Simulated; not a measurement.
Computed results, one entry a study.

## Liquid 96GeO2-4CaO (mol %) at 2500 K (71 atoms): cheaper and dearer calculations compared

The cell holds 71 atoms: 23 Ge, 1 Ca and 47 O. Cell: a = 10.367 Å, b = 10.367 Å, c = 10.367 Å, α = 90.0°, β = 90.0°, γ = 90.0°. 71 atoms (23 Ge, 1 Ca, 47 O) placed at random at 3.67 g/cm^3, melted at 4000 K for 10 ps at fixed volume with the Morse and Coulomb pair potential with partial charges (Pedone, Malavasi, Menziani, Cormack and Segre, J. Phys. Chem. B 110, 11780 (2006)). Snapshot at the end of a hold of 10 ps at 2500 K and fixed volume.

* method: Kohn-Sham DFT, PBE, PAW (set soft_2), plane waves (and 5 further levels or steps)
* program: unnamed code
* settings of one run: cutoff 420 eV, 1×1×1 k-mesh, Fermi-Dirac occupations, smearing width 0.025 eV
* cost: 9 runs, 4.7 min in all on 4 threads of Intel Xeon 6975P-C (Granite Rapids), shared host (the runs of this entry)
* notes: One k-point samples the zone, so gaps and level spacings can miss the band edges. In the reference run: the highest filled and lowest empty levels differ by 0.379 eV (at Γ alone); a semilocal functional tends to put such gaps too low. In a disordered cell it changes from sample to sample and from frame to frame. The pressure of 6.6 GPa is that of one thermal frame, in which the classical model’s bond lengths enter as well as the volume, without the kinetic term.
* free energy per atom: -1792.0871 eV/atom
* pressure: 6.61 GPa
* r.m.s. force component: 2.735 eV/Å
* spacing of highest filled and lowest empty level: 0.3785 eV
* wall time of the 9 DFT runs: 4.7 min

No finished run tests a higher cutoff or a denser k-mesh on its own, so convergence there is open. Of the numerical variants, cutoff 300 eV (3.1 %) lies over 1 %. Dispersion D4 (1.2 %) is in doubt, since the dispersion model switches parameters near this geometry. Among the changes of functional, dispersion, potentials or spin set against this reference that can be judged, functional r2SCAN (500 eV) moves the forces most, by 204 meV/Å r.m.s. (7.4 %). Left aside here: spin polarised (0.015 meV/Å) and dispersion D4 (31 meV/Å).

[Hosts, paths, dates, database ids (printed as entryN), source tags and the programs' standing remarks are cut or masked in the printed files.]
